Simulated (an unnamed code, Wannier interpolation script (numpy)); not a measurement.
# Strain and the Hall conductivities of Pt

How sensitive is the Hall response of Pt to the lattice?

Program: the unnamed code. Level of theory: PBE, plane waves, spinors with spin–orbit coupling; Wannier interpolation. Results are calculated unless marked as measured.

This is a report of a sequence of runs, with most program output left out.

**1. Starting point**

It takes space group Fm-3m (No. 225, cubic). Conventional cell: a = 3.922 Å, b = 3.922 Å, c = 3.922 Å, α = 90.00°, β = 90.00°, γ = 90.00°. Pt has 12 Pt at 2.77 Å nearest.

The cell is taken from the Crystallography Open Database. 

**2. The state with spin–orbit coupling, the unnamed code**

A spin Hall current needs spin–orbit coupling here, so the states are spinors from the start. The run fixes the density and the energy scale for the windows of the Wannier step. A path through the zone is solved too, as a test for the model.

input.yaml reads:

```yaml
crystal:
  lattice:
    - [0.0, 1.9609, 1.9609]
    - [1.9609, 0.0, 1.9609]
    - [1.9609, 1.9609, 0.0]
  atoms:
    - { symbol: Pt, position: [0.0, 0.0, 0.0] }
kpoints:
  mp_grid: { grid: [9, 9, 9] }
  band_path:
    path:
      - [0.0, 0.0, 0.0]
      - [0.5, 0.0, 0.5]
      - [0.625, 0.25, 0.625]
      - [0.375, 0.375, 0.75]
      - [0.0, 0.0, 0.0]
      - [0.5, 0.5, 0.5]
    npoints: 15
scf:
  occupations: { method: fermi_dirac, width: 0.05 }
  n_extra_bands: 10
  max_iter: 120
hamiltonian:
  xc: pbe
magnetization:
  noncollinear: true
  spin_orbit: true
output:
  write_bands: true
  eigenvalues: true
checkpoint:
  write: ck
```

Command:

```console
dft run input.yaml --threads 2 --pin off --max-ram 5120MiB --backend cpu --events-out ev --progress --plain --runs-dir out
```

Run time: 2.2 s. Hardware: 2 threads of Arm Neoverse V2, shared host; peak memory 0.3 GiB.

Read from the output:

```yaml
fermi_energy: 23.47 eV
```

The run, held to time reversal, converged; its Fermi energy lies at 23.47 eV on this program's zero.

**3. Wannier functions**

The dense sums are done on a tight-binding model made from this coarse mesh. The frozen window covers the Fermi energy, where the model has to be best; the outer window reaches high to give the trial orbitals states to project on.

Trial orbitals: Pt 6s, Pt 6p and Pt 5d (18 spinor functions). The windows are counted from the Fermi energy of the run before: outer to 40.8 eV above it, frozen to 3.0 eV.

input.yaml, the sections that differ from step 2:

```yaml
kpoints:
  mp_grid: { grid: [9, 9, 9] }
checkpoint:
  read: ck
output:
  wannier:
    kmesh: [6, 6, 6]
    projections:
      - { species: Pt, l: s, shell: 6 }
      - { species: Pt, l: p, shell: 6 }
      - { species: Pt, l: d, shell: 5 }
    seedname: w
    disentanglement: { window: [13.05, 64.23], frozen_window: [13.05, 26.47] }
# crystal, scf, hamiltonian, magnetization: as in step 2
```

Elapsed: 7 s, on 2 threads; peak memory 0.56 GiB.

The run wrote the overlaps, projections and energies for the next step.

**4. Berry-phase sums**

Now the model is summed over the zone. Several meshes show the convergence; the finer ones use the symmetry of the state to skip equivalent points.

A script picks the subspace from the projections, lowers the spread by a short descent, and takes spin and orbital operators from the orthonormalised projections. Pairs of states closer than 0.02 eV are damped in the spin and orbital sums (the key broadening serves the optics alone). Meshes are rounded to multiples of the Wannier mesh, and the results are averaged over the point group, which imposes its zeros and equalities. The tops of the windows are set anew from the energies on the Wannier mesh. The key l_leaves_out drops the listed p shells from the orbital operator. 

berry.in reads:

```
seed = w
model = projections
fermi_energy = 23.47424
temperature = 100
threads = 2
electrons = 10
meshes = 36 36 36  72 72 72  108 108 108
reduce_mesh = true
outer_window = 13.05 62.47
frozen_window = 13.05 26.47
subspace_iterations = 15
spread_steps = 150
start = atomic
l_leaves_out = 2  # p shells of the metals
broadening = 0.05
bands_file = bands.tsv
path = 0 0 0  0.5 0 0.5  0.625 0.25 0.625  0.375 0.375 0.75  0 0 0  0.5 0.5 0.5
check_window = 1.5
```

Command:

```console
python berry.py berry.in
```

It took 30 s on 2 threads; peak memory 0.31 GiB; 55 s of CPU time.

Counting electrons on the dense mesh moves the Fermi energy by +24 meV from the typed one; the mesh and smearing of the self-consistent run and the miss of the model all enter. All sums of the script use the moved value.

The model follows the run's bands within 1.5 eV of the Fermi energy to 13 meV r.m.s. and 84 meV at worst, inside the 50 and 400 meV that were set as limits.

On the meshes from coarse to fine the spin Hall component z:xy at 100 K reads 2220, 2218 and 2214 (hbar/e) S/cm. The last step changes it by under 1 %, so at the Fermi energy the sum has settled for this model.

T = 100 K, mesh [108, 108, 108]. The spin Hall conductivity, z:xy = x:yz = y:zx by shift of the Fermi energy, zero at the neutral filling:

```csv
shift of the Fermi energy (eV),"spin Hall conductivity, z:xy = x:yz = y:zx ((hbar/e) S/cm)"
-1.50,-422
-1.40,-222
-1.35,-160
-1.25,-49.3
-1.20,6.1
-1.10,128
-1.00,258
-0.95,320
-0.85,399
-0.75,526
-0.70,587
-0.60,727
-0.55,801
-0.45,939
-0.35,1129
-0.30,1255
-0.20,1623
-0.10,1987
-0.05,2134
0.00,2214
0.05,2227
0.10,2205
0.20,2106
0.30,1964
0.35,1875
0.45,1705
0.55,1530
0.60,1444
0.70,1287
0.75,1221
0.85,1036
0.95,921
1.00,868
1.10,788
1.20,730
1.25,699
1.35,651
1.40,629
1.50,589
```

**5. The state with spin–orbit coupling, the unnamed code**

The cell is changed (volume strain -0.030, counted from the unstrained cell), and the chain is run anew.

The cell differs from the one that the last finished run ended in (a 2.773 → 2.745 Å, b 2.773 → 2.745 Å, c 2.773 → 2.745 Å).

input.yaml, the sections that differ from step 3:

```yaml
crystal:
  lattice:
    - [0.0, 1.94109157, 1.94109157]
    - [1.94109157, 0.0, 1.94109157]
    - [1.94109157, 1.94109157, 0.0]
  atoms:
    - { symbol: Pt, position: [0.0, 0.0, 0.0] }
kpoints:
  mp_grid: { grid: [9, 9, 9] }
  band_path:
    path:
      - [0.0, 0.0, 0.0]
      - [0.5, 0.0, 0.5]
      - [0.625, 0.25, 0.625]
      - [0.375, 0.375, 0.75]
      - [0.0, 0.0, 0.0]
      - [0.5, 0.5, 0.5]
    npoints: 15
output:
  write_bands: true
  eigenvalues: true
checkpoint:
  write: ck
# scf, hamiltonian, magnetization: as in step 3
```

Command:

```console
dft run input.yaml --threads 2 --pin off --max-ram 5120MiB --backend cpu --events-out ev --progress --plain --runs-dir out
```

The job ended after 2.1 s (2 threads; peak memory 0.3 GiB; 4 s of CPU time).

Read from the output:

* Fermi energy: 24.44 eV

The run, held to time reversal, converged; its Fermi energy lies at 24.44 eV on this program's zero.

**6. Overlaps and projections**

The Wannier step is made anew for this run.

Trial orbitals: Pt 6s, Pt 6p and Pt 5d (18 spinor functions). The windows are counted from the Fermi energy of the run before: outer to 41.6 eV above it, frozen to 3.0 eV.

input.yaml, the sections that differ from step 5:

```yaml
kpoints:
  mp_grid: { grid: [9, 9, 9] }
checkpoint:
  read: ck
output:
  wannier:
    kmesh: [6, 6, 6]
    projections:
      - { species: Pt, l: s, shell: 6 }
      - { species: Pt, l: p, shell: 6 }
      - { species: Pt, l: d, shell: 5 }
    seedname: w
    disentanglement: { window: [13.67, 66.03], frozen_window: [13.67, 27.44] }
# crystal, scf, hamiltonian, magnetization: as in step 5
```

Run time: 6.9 s. Hardware: 2 threads; peak memory 0.56 GiB.

The run wrote the overlaps, projections and energies for the next step.

**7. Berry-phase sums**

The script again builds its own model from the overlaps and sums it.

berry.in reads:

```
seed = w
model = projections
fermi_energy = 24.43693
temperature = 100
threads = 2
electrons = 10
meshes = 36 36 36  72 72 72  114 114 114
reduce_mesh = true
outer_window = 13.67 63.86
frozen_window = 13.67 27.44
subspace_iterations = 15
spread_steps = 150
start = atomic
broadening = 0.1
bands_file = bands.tsv
path = 0 0 0  0.5 0 0.5  0.625 0.25 0.625  0.375 0.375 0.75  0 0 0  0.5 0.5 0.5
check_window = 1.5
```

Command:

```console
python berry.py berry.in
```

The job ended after 31 s (2 threads; peak memory 0.31 GiB).

Counting electrons on the dense mesh moves the Fermi energy by +23 meV from the typed one; the mesh and smearing of the self-consistent run and the miss of the model all enter. All sums of the script use the moved value.

The model follows the run's bands within 1.5 eV of the Fermi energy to 15 meV r.m.s. and 95 meV at worst, inside the 50 and 400 meV that were set as limits.

On the meshes from coarse to fine the spin Hall component z:xy at 100 K reads 2212, 2212 and 2204 (hbar/e) S/cm. The last step changes it by under 1 %, so at the Fermi energy the sum has settled for this model.

**8. The state with spin–orbit coupling, the unnamed code**

The cell is changed (axial strain +0.040, counted from the unstrained cell), and the chain is run anew.

The cell differs from the one that the last finished run ended in (a 2.745 → 2.803 Å, b 2.745 → 2.803 Å, c 2.745 → 2.719 Å, α 60.0 → 61.0°, β 60.0 → 61.0°, γ 60.0 → 58.0°).

input.yaml, the sections that differ from step 6:

```yaml
crystal:
  lattice:
    - [0.0, 1.92282065, 2.039336]
    - [1.92282065, 0.0, 2.039336]
    - [1.92282065, 1.92282065, 0.0]
  atoms:
    - { symbol: Pt, position: [0.0, 0.0, 0.0] }
kpoints:
  mp_grid: { grid: [9, 9, 9] }
  band_path:
    path:
      - [0.0, 0.0, 0.0]
      - [0.0, 0.5, 0.5]
      - [0.25, 0.75, 0.5]
      - [0.0, 0.5, 0.0]
      - [0.0, 0.0, 0.0]
      - [0.5, 0.5, 0.0]
    npoints: 15
output:
  write_bands: true
  eigenvalues: true
checkpoint:
  write: ck
# scf, hamiltonian, magnetization: as in step 6
```

Command:

```console
dft run input.yaml --threads 2 --pin off --max-ram 5120MiB --backend cpu --events-out ev --progress --plain --runs-dir out
```

Wall time 3.4 s (2 threads); peak memory 0.34 GiB.

This step gave:

| Quantity | Value |
| --- | --- |
| Fermi energy | 23.47 eV |

The run, held to time reversal, converged; its Fermi energy lies at 23.47 eV on this program's zero.

**9. Overlaps and projections**

Trial orbitals: Pt 6s, Pt 6p and Pt 5d (18 spinor functions). The windows are counted from the Fermi energy of the run before: outer to 40.8 eV above it, frozen to 3.0 eV.

input.yaml, the sections that differ from step 8:

```yaml
kpoints:
  mp_grid: { grid: [9, 9, 9] }
checkpoint:
  read: ck
output:
  wannier:
    kmesh: [6, 6, 6]
    projections:
      - { species: Pt, l: s, shell: 6 }
      - { species: Pt, l: p, shell: 6 }
      - { species: Pt, l: d, shell: 5 }
    seedname: w
    disentanglement:
      window: [13.06, 64.23]
      frozen_window: [13.06, 26.47]
      conv_tol: 1.0e-07
      mix: 1.0
    minimise: true
    conv_tol: 1.0e-05
    max_iter: 1500
    write_tb: true
# crystal, scf, hamiltonian, magnetization: as in step 8
```

Elapsed: 15 s, on 2 threads; peak memory 0.59 GiB; 28 s of CPU time.

Read from the output:

| Quantity | Value |
| --- | --- |
| gauge-invariant spread | 14.27 Å² |
| total spread | 17.97 Å² |
| line searches of the spread | 36 |
| subspace iterations | 72 |
| mean miss of frozen states between mesh points | 0.005257 eV |

**10. Sums over the zone**

berry.in reads:

```
seed = w
model = projections
fermi_energy = 23.47276
temperature = 100
threads = 2
electrons = 10
meshes = 30 30 30  60 60 60  90 90 90
reduce_mesh = true
outer_window = 13.06 62.27
frozen_window = 13.06 26.47
subspace_iterations = 15
spread_steps = 150
start = atomic
l_leaves_out = 2  # p shells of the metals
broadening = 0.2
bands_file = bands.tsv
path = 0 0 0  -0 0.5 0.5  0.25 0.75 0.5  -0 0.5 0  0 0 0  0.5 0.5 0
check_window = 1.5
```

Command:

```console
python berry.py berry.in
```

It took 32 s on 2 threads; peak memory 0.36 GiB.

The model follows the run's bands within 1.5 eV of the Fermi energy to 14 meV r.m.s. and 88 meV at worst, inside the 50 and 400 meV that were set as limits.

On the meshes from coarse to fine the spin Hall component z:xy at 100 K reads 1865, 1859 and 1856 (hbar/e) S/cm. The last step changes it by under 1 %, so at the Fermi energy the sum has settled for this model.

**11. Side by side**

```csv
run,spin Hall conductivity ((hbar/e) S/cm),"miss along the path near the Fermi energy, r.m.s. (eV)",core-minutes
unstrained,2214,0.0127,1.3
volume strain -0.030,2204,0.0148,1.3
axial strain +0.040,1856,0.0138,1.7
```

The runs together, line z:xy. Table of spin Hall conductivity, z:xy by shift of the Fermi energy, zero at the neutral filling; values in (hbar/e) S/cm:

```csv
shift of the Fermi energy (eV),unstrained,volume strain -0.030,axial strain +0.040
-1.50,-422,-280,-809
-1.35,-160,-117,-546
-1.20,6.1,38.1,-304
-1.05,187,212,-37.9
-0.95,320,336,71.6
-0.80,461,478,286
-0.65,664,679,521
-0.50,871,884,720
-0.35,1129,1135,972
-0.20,1623,1600,1323
-0.05,2134,2120,1794
0.00,2214,2204,1856
0.05,2227,2228,1901
0.20,2106,2113,1863
0.35,1875,1905,1718
0.50,1608,1654,1545
0.65,1359,1409,1379
0.80,1130,1194,1258
0.95,921,977,1112
1.05,825,860,1006
1.20,730,757,850
1.35,651,676,734
1.50,589,615,646
```

The three components z:xy, x:yz and y:zx, in (ħ/e) S/cm:

```csv
run,z:xy,x:yz,y:zx
unstrained,2214,2214,2214
volume strain -0.030,2204,2204,2204
axial strain +0.040,1856,2246,2211
```

**12. Summary of results**

```json
{
  "spin Hall conductivity z:xy, unstrained": "2214 (hbar/e) S/cm",
  "spin Hall conductivity z:xy, volume strain -0.030": "2204 (hbar/e) S/cm",
  "spin Hall conductivity z:xy, axial strain +0.040": "1856 (hbar/e) S/cm"
}
```

**Reading.** The component that moves most, z:xy, spans 1856 to 2214 (ħ/e) S/cm over the 3 runs whose values stand. The key l_leaves_out is set in some of the runs alone, so the orbital Hall values in their logs rest on different operators. Some of the Wannier steps also ran the program's own minimisation, which adds to their cost and isn't used in the sums. Axial strain changes the main axis by the stated share at fixed volume. Only the intrinsic part is computed; wherever there are carriers, scattering adds side-jump and skew parts of either sign.

[Logs and program files are shortened in this print: banners, set-up blocks, solver, clock and traceback lines can be left out without a mark of their own.]

[Logs are printed without paths, hosts, clocks, repeated set-up lines and the standing remarks that a program may print on its own settings, such as how far it seeks lower states.]

[Hosts, paths, dates, database ids (printed as entryN), source tags and the programs' standing remarks are cut or masked in the printed files.]

[Where a cell is said to come from a database of computed structures, the database is the Materials Project.]

[Lattice constants of own cells that a recipe calls measured were typed without a cited source.]
